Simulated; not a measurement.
# HfS2 (layers cut from the bulk crystal): the gap up the ladder of methods

Which level of theory is worth its cost for the gap of HfS2 (layers cut from the bulk crystal)?

Calculated with an electronic-structure code; density functionals, hybrids and G0W0, plane waves, PAW.

Report form: the programs' logs are mostly left out.

### 1. Starting point

The cell holds 3 atoms: 2 S and 1 Hf. Cell: a = 3.623 Å, b = 3.623 Å, c = 29.000 Å, α = 90.0°, β = 90.0°, γ = 120.0°. It derives from HfS2. Vacuum lies along c.

The structure was relaxed with PBE-D3(BJ). At the settings of the band run the largest force is still 0.07 eV/Å. The runs that relaxed it are not among those shown. Spin-orbit coupling is left out unless a step names it. The Coulomb interaction is cut off across the vacuum.

### 2. PBE on the 6×6×1 mesh

The cheap functional maps the bands first; the places of the edges decide which points the dearer methods must see.

This step: DFT, PBE, plane waves, PAW; PAW set soft_1.

Contents of input.yaml:

```yaml
crystal:
  lattice:
    - [3.6230536076, 0.0, 0.0]
    - [-1.8115268038, 3.1376564635, 0.0]
    - [0.0, 0.0, 29.0]
  atoms:
    - { symbol: S, position: [0.3333333333, 0.6666666667, 0.4498966028] }
    - { symbol: Hf, position: [0.0, 0.0, 0.5] }
    - { symbol: S, position: [0.6666666667, 0.3333333333, 0.5501033972] }
  periodic: [true, true, false]
kpoints:
  mp_grid: { grid: [6, 6, 1] }
  band_path:
    path:
      - [0, 0, 0]
      - [0.5, 0, 0]
      - [0.3333333333333, 0.3333333333333, 0]
      - [0, 0, 0]
    npoints: 10
hamiltonian:
  xc: pbe
  pseudopotentials: { kind: paw, paw: { folder: soft_1 } }
scf:
  occupations: { method: fermi_dirac, width: 0.02 }
  n_extra_bands: 5
output:
  eigenvalues: true
  forces: true
  stress: true
  write_density: true
  write_potential: true
  elf: true
  volumetric_format: npy
```

Command:

```bash
> dft run input.yaml --threads 4 --pin off --max-ram 17510MiB --backend cpu --events-out ev --progress --plain --runs-dir out
```

Elapsed: 2.6 s, on 4 threads of Arm Neoverse V2, shared host; peak memory 0.58 GiB.

This step gave:

| Item | Value |
| --- | --- |
| filled bands | 19 |
| gap | 1.221 eV |
| valence top at | Γ |
| conduction bottom at | M |
| least direct gap | 2.051 eV |
| cell height | 29.00 Å |
| thickness between outer atoms | 2.906 Å |
| ionisation potential (top face) | 6.343 eV |
| electron affinity (top face) | 5.122 eV |

The gap is indirect, with the least direct gap 0.83 eV higher.

### 3. PBE+SOC on the 6×6×1 mesh

Spin-orbit coupling can split or shift the edges; a non-collinear run measures by how much.

This step: DFT, PBE with spin-orbit coupling, plane waves, PAW; PAW set soft_1.

input.yaml, the sections that differ from step 2:

```yaml
kpoints:
  mp_grid: { grid: [6, 6, 1] }
  band_path:
    path: [[0.0, 0.0, 0.0], [0.5, 0.0, 0.0], [0.3333333333, 0.3333333333, 0.0]]
    npoints: 1
hamiltonian:
  xc: pbe
  pseudopotentials: { kind: paw_fr, paw: { folder: soft_1 } }
scf:
  occupations: { method: fermi_dirac, width: 0.02 }
  n_extra_bands: 10
magnetization:
  noncollinear: true
  spin_orbit: true
# crystal, output: as in step 2
```

Wall time 10 s (4 threads); peak memory 1.3 GiB; 38 s of CPU time.

Numbers from this step:

- gap: 1.159 eV
- valence top at: Γ
- conduction bottom at: M
- least direct gap: 1.961 eV
- cell height: 29.00 Å
- thickness between outer atoms: 2.906 Å
- ionisation potential (top face): 6.275 eV
- electron affinity (top face): 5.116 eV

The gap stands −0.06 eV against PBE.

### 4. HSE06 on the 6×6×1 mesh

HSE06 mixes in a quarter of exact exchange at short range. Exchange couples all pairs of k points, which makes a full band path dear, so levels are read on the mesh and at chosen points.

This step: DFT, HSE06, plane waves, PAW; PAW set soft_1.

input.yaml, the sections that differ from step 3:

```yaml
hamiltonian:
  xc: hse06
  pseudopotentials: { kind: paw, paw: { folder: soft_1 } }
scf:
  occupations: { method: fixed }
  n_extra_bands: 5
output:
  eigenvalues: true
# crystal, kpoints: as in step 3
# magnetization: removed
```

Run time: 39 s. Hardware: 4 threads; peak memory 4.1 GiB.

This step gave:

```yaml
gap: 2.060 eV
valence_top_at: Γ
conduction_bottom_at: M
least_direct_gap: 3.014 eV
ionisation_potential_top_face: 6.994 eV
electron_affinity_top_face: 4.934 eV
```

The gap stands +0.84 eV against PBE.

### 5. G0W0@PBE, 6×6×1 mesh, 264 empty bands, screening to 50 eV, PAW set soft_1 files

Now the one-shot GW correction: screening in the RPA, then the self-energy of the levels asked for. This step takes PAW set soft_1 files.

This step: G0W0 on PBE, plane waves, PAW; PAW set soft_1.

Edit input.yaml of step 4 so:

```diff
@@ -12,7 +12,4 @@
   mp_grid: { grid: [6, 6, 1] }
-  band_path:
-    path: [[0.0, 0.0, 0.0], [0.5, 0.0, 0.0], [0.3333333333, 0.3333333333, 0.0]]
-    npoints: 1
 hamiltonian:
-  xc: hse06
+  xc: pbe
   pseudopotentials: { kind: paw, paw: { folder: soft_1 } }
@@ -20,4 +17,8 @@
   occupations: { method: fixed }
-  n_extra_bands: 5
-output:
-  eigenvalues: true
+  convergence: { dr2_threshold: 1.0e-10 }
+gw:
+  n_empty_bands: 264
+  ecut_chi: 50.0
+  qp_bands: [v2, c2]
+  qp_kpoints: band_edges
+  screening: { model: contour_deformation }
```

It took 48 s on 4 threads; peak memory 1.6 GiB.

This step gave:

* bands summed: 283
* plane waves in the screening matrix: 249
* G0W0 gap on the mesh: 2.331 eV
* k of the valence top: 0, 0, 0
* k of the conduction bottom: 0, -0.5, 0
* starting gap on the mesh: 1.221 eV
* least direct G0W0 gap on the computed points: 3.284 eV

The gap on the mesh goes from 1.22 eV to 2.33 eV, a correction of +1.11 eV. Between the two edge states, bare exchange in place of the xc potential would open the gap by 6.60 eV, and correlation takes back 5.49 eV.

### 6. Gap and cost by level

Times are wall times on 4 threads of Arm Neoverse V2, shared host, good to a factor of about two. G0W0 rows are gaps on the mesh, lowered by the amount that the mesh misses the start's edges, a rough step that assumes the same correction there, and left as they are where G0W0 moved an edge. Each GW time includes its own self-consistent start, and the row with a band path holds that path's cost.

```
   level   mesh  empty bands, cutoff  gap (eV)  least direct gap (eV)   time
     PBE  6×6×1                    -      1.22                   2.05  2.6 s
 PBE+SOC  6×6×1                    -      1.16                   1.96   10 s
   HSE06  6×6×1                    -      2.06                   3.01   39 s
G0W0@PBE  6×6×1           264, 50 eV      2.33                      -   48 s
```

### 7. What came out

- PBE: 1.22 eV
- PBE+SOC: 1.16 eV
- HSE06: 2.06 eV
- G0W0@PBE: 2.33 eV (283 bands)
- how G0W0 is read: gap on the mesh, lowered by the amount that the mesh misses the start's edges, a rough step that assumes the same correction there
- known limits: not at the basis limit; coarse mesh for a sheet; no spin-orbit coupling

No functional comes within 0.25 eV of G0W0@PBE. Of the functionals, HSE06 lies nearest G0W0@PBE (−0.27 eV). Spin-orbit coupling changes the PBE gap by −0.06 eV; only rows marked SOC hold it. Bands and cutoff are finite, so the gap is not at the basis limit. The miss can reach some tenths of an eV and take either sign; the mesh is an error of its own. The mesh in the plane is coarse for a sheet; gap and any exciton binding can still move on denser ones.

[Paths, hosts, dates, memory and timing lines, banners, echoed tables and standing remarks are left out of the program output.]

[Logs are printed without paths, hosts, clocks, repeated set-up lines and the standing remarks that a program may print on its own settings, such as how far it seeks lower states.]

[Runs of the session that timed out or met a known fault of the program may be left out.]

[Cells called generated may have been cut or substituted from an entry of the Crystallography Open Database or the Materials Project.]

[Hosts, paths, dates, database ids (printed as entryN), source tags and the programs' standing remarks are cut or masked in the printed files.]
